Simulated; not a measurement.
## What other settings do to the phonons of MgSc (Pm-3m)

Which inputs matter for the phonons of MgSc (Pm-3m), and which break the run?

Calculated with an electronic-structure code; DFT PBEsol, scalar-relativistic, plane waves, PAW.

Report form: the programs' logs are mostly left out.

### 1. Starting point

The structure is cubic, space group Pm-3m (No. 221). The conventional cell has a = 3.563 Å, b = 3.563 Å, c = 3.563 Å, α = 90.00°, β = 90.00°, γ = 90.00°. Nearest to Mg lie 8 Sc at 3.09 Å. Nearest to Sc lie 8 Mg at 3.09 Å. Farther neighbours are not listed.

Structure file:

```cif
data_structure
_symmetry_space_group_name_H-M 'P 1'
_symmetry_Int_Tables_number 1
_cell_length_a 3.5628
_cell_length_b 3.5628
_cell_length_c 3.5628
_cell_angle_alpha 90.000
_cell_angle_beta 90.000
_cell_angle_gamma 90.000
_cell_volume 45.23
loop_
_atom_site_label
_atom_site_type_symbol
_atom_site_fract_x
_atom_site_fract_y
_atom_site_fract_z
_atom_site_occupancy
Mg1 Mg 0.00000 0.00000 0.00000 1
Sc2 Sc 0.50000 0.50000 0.50000 1
```

### 2. Modes at Γ

The cell comes from relaxations at this level that are not shown. The zone centre comes first: it holds the modes that light can see, as far as symmetry allows. No field response is asked, since the mesh shows no gap.

The input, input.yaml:

```yaml
crystal:
  lattice:
    - [3.5628400337, 0.0, 0.0]
    - [0.0, 3.5628400337, 0.0]
    - [0.0, 0.0, 3.5628400337]
  atoms:
    - { symbol: Mg, position: [0.0, 0.0, 0.0] }
    - { symbol: Sc, position: [0.5, 0.5, 0.5] }
kpoints:
  mp_grid: { grid: [12, 12, 12] }
hamiltonian:
  xc: pbesol
scf:
  occupations: { method: methfessel_paxton, width: 0.15 }
output:
  eigenvalues: true
phonons:
  method: dfpt
```

Command:

```bash
dft run input.yaml --threads 4 --pin off --max-ram 7168MiB --backend cpu --events-out ev --progress --plain --runs-dir out
```

The job ended after 13 s (4 threads of Arm Neoverse N1, shared host; peak memory 0.66 GiB; 49 s of CPU time).

This step gave:

- volume per atom: 22.61 Å³
- gap on the k-mesh: 0 eV
- sum-rule residual before enforcement: 6.33e-5 eV/Å²
- point group: m-3m
- highest optical mode at the zone centre (no LO-TO term): 265.5 cm⁻¹
- lowest optical zone-centre mode: 265.5 cm⁻¹

Patterns of degenerate modes are one choice out of their space. The modes at Γ (shares of kinetic energy by element, %):

```csv
mode,frequency (cm⁻¹),symmetry,Mg %,Sc %
1,0.0,acoustic,35,65
2,0.0,acoustic,35,65
3,0.0,acoustic,35,65
4,265.5,T1u,65,35
5,265.5,T1u,65,35
6,265.5,T1u,65,35
```

Displacements in mode 5 (265.5 cm⁻¹), the largest set to 1:
```
Mg1  0.00  0.00  1.00
Sc2  0.00  0.00 -0.54
```

Before it was imposed, the acoustic sum rule was missed by 6.3e-5 eV/Å². Small misses are needed for a sound result but don't prove that mesh and cutoff are converged. The lowest optical mode is real, 265 cm⁻¹.

### 3. The dispersion

Stability and thermal properties need the whole zone. Linear response on a 4×4×4 q mesh gives force constants as far as a supercell of that size would.

input.yaml, as its differences from that of step 2:

```diff
@@ -18 +18,8 @@
   method: dfpt
+  qmesh: [4, 4, 4]
+  temperatures: { t_max: 1000, t_step: 50 }
+  qpath:
+    path:
+      - [[0.0, 0.0, 0.0], [0.0, 0.5, 0.0], [0.5, 0.5, 0.0], [0.0, 0.0, 0.0], [0.5, 0.5, 0.5], [0.0, 0.5, 0.0]]
+      - [[0.5, 0.5, 0.5], [0.5, 0.5, 0.0]]
+    npoints: 10
```

Wall time 6.7 min (4 threads); peak memory 1.7 GiB.

Numbers from this step:

```yaml
sum_rule_residual_before_enforcement: 6.83e-5 eV/Å²
lowest_frequency_on_the_path: 0 cm⁻¹
highest_frequency_on_the_path_or_at_a_solved_wavevector: 265.9 cm⁻¹
mean_frequency: 178.2 cm⁻¹
debye_temperature_second_moment: 352 K
logarithmic_mean_frequency: 164 cm⁻¹
lowest_mode_on_the_q_mesh_acoustic_modes_at_gamma_apart: 51.38 cm⁻¹
zero_point_energy_per_atom: 33.15 meV
heat_capacity_at_300_k: 23.32 J/(mol atoms K)
vibrational_entropy_at_300_k: 31.78 J/(mol atoms K)
edges_of_the_widest_gap_between_branches_on_path_and_mesh: 178.5, 207.7 cm⁻¹
```

Frequencies (cm⁻¹) solved at each irreducible wavevector; negative means imaginary. Frequencies by wavevector, by row:

```csv
q in reciprocal lattice units,star,mode 1,mode 2,mode 3,mode 4,mode 5,mode 6
0 0 0,1,0,0,0,265.5,265.5,265.5
0 0 0.25,6,100.7,100.7,100.9,242,249.9,249.9
0 0 -0.5,3,132.7,163.7,163.7,207.7,222.8,222.8
0 0.25 0.25,12,51.4,124.6,153,216.2,240,261.6
0 0.25 -0.5,12,92.6,104.4,149.6,229.1,236.7,239.4
0 -0.5 -0.5,3,67.8,67.8,133.9,234.3,251.1,251.1
0.25 0.25 0.25,8,117.6,117.6,124.8,228.5,249.4,249.4
0.25 0.25 -0.5,12,98.2,115.4,171.2,224.1,236.7,244.8
0.25 -0.5 -0.5,6,126.5,126.5,169.7,228.2,240.1,240.1
-0.5 -0.5 -0.5,1,175.4,175.4,175.4,215.7,215.7,215.7
```

Symmetry leaves 10 wavevectors to solve. The lowest mode among them, the acoustic zeros apart, lies at q = (0, 0.25, 0.25) and is real, 51.4 cm⁻¹.

### 4. Test: SCF threshold 1e-05 eV

The change under test: SCF threshold 1e-05 eV. Left out, the threshold of a response run is 1e-10 eV or tighter, since second derivatives need a tighter ground state than energies do; the typed value is looser. Against the base run the input also has a 2×2×2 q mesh and a cap on SCF iterations.

input.yaml, as its differences from that of step 3:

```diff
@@ -14,2 +14,4 @@
   occupations: { method: methfessel_paxton, width: 0.15 }
+  max_iter: 50
+  convergence: { dr2_threshold: 1.0e-05 }
 output:
@@ -18,3 +20,3 @@
   method: dfpt
-  qmesh: [4, 4, 4]
+  qmesh: [2, 2, 2]
   temperatures: { t_max: 1000, t_step: 50 }
```

Run time: 71 s. Hardware: 4 threads; peak memory 0.84 GiB; 4.6 min of CPU time.

Numbers from this step:

```yaml
sum_rule_residual_before_enforcement: 0.02185 eV/Å²
highest_frequency_on_the_path_or_at_a_solved_wavevector: 265.5 cm⁻¹
mean_frequency: 177.4 cm⁻¹
debye_temperature_second_moment: 350 K
logarithmic_mean_frequency: 162.9 cm⁻¹
lowest_mode_on_the_q_mesh_acoustic_modes_at_gamma_apart: 67.81 cm⁻¹
zero_point_energy_per_atom: 32.98 meV
heat_capacity_at_300_k: 23.33 J/(mol atoms K)
vibrational_entropy_at_300_k: 31.93 J/(mol atoms K)
edges_of_the_widest_gap_between_branches_on_path_and_mesh: 175.4, 207.7 cm⁻¹
```

Frequencies (cm⁻¹) solved at each irreducible wavevector; negative means imaginary. Frequencies by wavevector, by row:

```csv
q in reciprocal lattice units,star,mode 1,mode 2,mode 3,mode 4,mode 5,mode 6
0 0 0,1,0,0,0,265.5,265.5,265.5
0 0 -0.5,3,132.7,163.7,163.7,207.7,222.8,222.8
0 -0.5 -0.5,3,67.8,67.8,133.9,234.3,251.1,251.1
-0.5 -0.5 -0.5,1,175.4,175.4,175.4,215.7,215.7,215.7
```

Patterns of degenerate modes are one choice out of their space. Modes at Γ, with each element's share of the kinetic energy:

```csv
mode,frequency (cm⁻¹),symmetry,Mg %,Sc %
1,0.0,acoustic,35,65
2,0.0,acoustic,35,65
3,0.0,acoustic,35,65
4,265.5,T1u,65,35
5,265.5,T1u,65,35
6,265.5,T1u,65,35
```

With SCF threshold 1e-05 eV the modes at Γ move by less than 0.1 cm⁻¹.

### 5. Test: response accuracy low

The change under test: response accuracy low. The key sets when the response loops end. Against the base run the input also has a 2×2×2 q mesh.

input.yaml, as its differences from that of step 4:

```diff
@@ -14,4 +14,2 @@
   occupations: { method: methfessel_paxton, width: 0.15 }
-  max_iter: 50
-  convergence: { dr2_threshold: 1.0e-05 }
 output:
@@ -27 +25,2 @@
     npoints: 10
+  response_accuracy: low
```

Run time: 62 s. Hardware: 4 threads; peak memory 0.83 GiB.

Numbers from this step:

| Property | Result |
| --- | --- |
| sum-rule residual before enforcement | 4.25e-5 eV/Å² |
| mean frequency | 177.3 cm⁻¹ |

Frequencies (cm⁻¹) solved at each irreducible wavevector; negative means imaginary. Frequencies by wavevector, by row:

(Unchanged from step 4.)

Patterns of degenerate modes are one choice out of their space. Modes at Γ, with each element's share of the kinetic energy:

```csv
mode,frequency (cm⁻¹),symmetry,Mg %,Sc %
1,0.0,acoustic,35,65
2,0.0,acoustic,35,65
3,0.0,acoustic,35,65
4,265.5,T1u,65,35
5,265.5,T1u,65,35
6,265.5,T1u,65,35
```

With response accuracy low the modes at Γ move by less than 0.1 cm⁻¹.

### 6. Test: a typed displacement of 0.08 Å

The change under test: a typed displacement of 0.08 Å. A short step drowns in force noise and a long one picks up anharmonic terms. Against the base run the input also has finite displacements, to which this key belongs, in place of linear response, in a 2×2×2 supercell.

input.yaml, as its differences from that of step 5:

```diff
@@ -17,4 +17,4 @@
 phonons:
-  method: dfpt
-  qmesh: [2, 2, 2]
+  method: fd
+  supercell: [2, 2, 2]
   temperatures: { t_max: 1000, t_step: 50 }
@@ -25,2 +25,2 @@
     npoints: 10
-  response_accuracy: low
+  amplitude: 0.08
```

It took 1.9 min on 4 threads; peak memory 1.9 GiB.

The run was cut off at the time limit after its SCF cycle had converged; no result of it is taken.

The program's message: “Warning: RAYON”

### 7. Test: Methfessel-Paxton smearing 0.05 eV

The change under test: Methfessel-Paxton smearing 0.05 eV. Smearing changes how the states near the Fermi level or the gap screen a displacement. Against the base run the input also has a 2×2×2 q mesh.

input.yaml, the sections that differ from step 6:

```yaml
scf:
  occupations: { method: methfessel_paxton, width: 0.05 }
phonons:
  method: dfpt
  qmesh: [2, 2, 2]
  temperatures: { t_max: 1000, t_step: 50 }
  qpath:
    path:
      - [[0.0, 0.0, 0.0], [0.0, 0.5, 0.0], [0.5, 0.5, 0.0], [0.0, 0.0, 0.0], [0.5, 0.5, 0.5], [0.0, 0.5, 0.0]]
      - [[0.5, 0.5, 0.5], [0.5, 0.5, 0.0]]
    npoints: 10
# crystal, kpoints, hamiltonian, output: as in step 6
```

Run time: 66 s. Hardware: 4 threads; peak memory 0.83 GiB.

This step gave:

```
sum-rule residual before enforcement                       : 4.33e-5 eV/Å²
highest frequency on the path or at a solved wavevector    : 265.6 cm⁻¹
mean frequency                                             : 179.5 cm⁻¹
Debye temperature (second moment)                          : 355 K
logarithmic mean frequency                                 : 164.8 cm⁻¹
highest optical mode at the zone centre (no LO-TO term)    : 265.6 cm⁻¹
lowest optical zone-centre mode                            : 265.6 cm⁻¹
lowest mode on the q mesh (acoustic modes at Γ apart)      : 69.01 cm⁻¹
zero-point energy per atom                                 : 33.38 meV
heat capacity at 300 K                                     : 23.29 J/(mol atoms K)
vibrational entropy at 300 K                               : 31.66 J/(mol atoms K)
edges of the widest gap between branches, on path and mesh : 176.7, 207.1 cm⁻¹
```

Frequencies (cm⁻¹) solved at each irreducible wavevector; negative means imaginary. Frequencies by wavevector, by row:

```csv
q in reciprocal lattice units,star,mode 1,mode 2,mode 3,mode 4,mode 5,mode 6
0 0 0,1,0,0,0,265.6,265.6,265.6
0 0 -0.5,3,141.3,164.3,164.3,207.1,223.1,223.1
0 -0.5 -0.5,3,69,69,134.8,234.6,258.5,258.5
-0.5 -0.5 -0.5,1,176.7,176.7,176.7,220.9,220.9,220.9
```

Patterns of degenerate modes are one choice out of their space. The modes at Γ (shares of kinetic energy by element, %):

```csv
mode,frequency (cm⁻¹),symmetry,Mg %,Sc %
1,0.0,acoustic,35,65
2,0.0,acoustic,35,65
3,0.0,acoustic,35,65
4,265.6,T1u,65,35
5,265.6,T1u,65,35
6,265.6,T1u,65,35
```

With Methfessel-Paxton smearing 0.05 eV the modes at Γ move by up to 0.1 cm⁻¹.

### 8. Outcome

- highest optical mode at the zone centre (no LO-TO term), base: 265 cm⁻¹
- lowest optical zone-centre mode, base: 265 cm⁻¹
- highest optical mode at the zone centre (no LO-TO term), SCF threshold 1e-05 eV: 265 cm⁻¹
- lowest optical zone-centre mode, SCF threshold 1e-05 eV: 265 cm⁻¹
- highest optical mode at the zone centre (no LO-TO term), response accuracy low: 265 cm⁻¹
- lowest optical zone-centre mode, response accuracy low: 265 cm⁻¹
- highest optical mode at the zone centre (no LO-TO term), Methfessel-Paxton smearing 0.05 eV: 266 cm⁻¹
- lowest optical zone-centre mode, Methfessel-Paxton smearing 0.05 eV: 266 cm⁻¹

With SCF threshold 1e-05 eV the modes at Γ move by less than 0.1 cm⁻¹. With response accuracy low the modes at Γ move by less than 0.1 cm⁻¹. With a typed displacement of 0.08 Å the run was stopped at its time limit after 114 s, which says nothing on the setting. With Methfessel-Paxton smearing 0.05 eV the modes at Γ move by up to 0.1 cm⁻¹. With no gap, or one that is small against the smearing, the frequencies hang on the k mesh and the smearing, most of all near Kohn anomalies. The phonon runs are without spin polarisation, although the cell has an odd electron count. These are harmonic frequencies at zero temperature: anharmonic shifts, linewidths and thermal expansion are left out.

[Logs are printed without paths, hosts, clocks, repeated set-up lines and the standing remarks that a program may print on its own settings, such as how far it seeks lower states.]

[Hosts, paths, dates, database ids (printed as entryN), source tags and the programs' standing remarks are cut or masked in the printed files.]
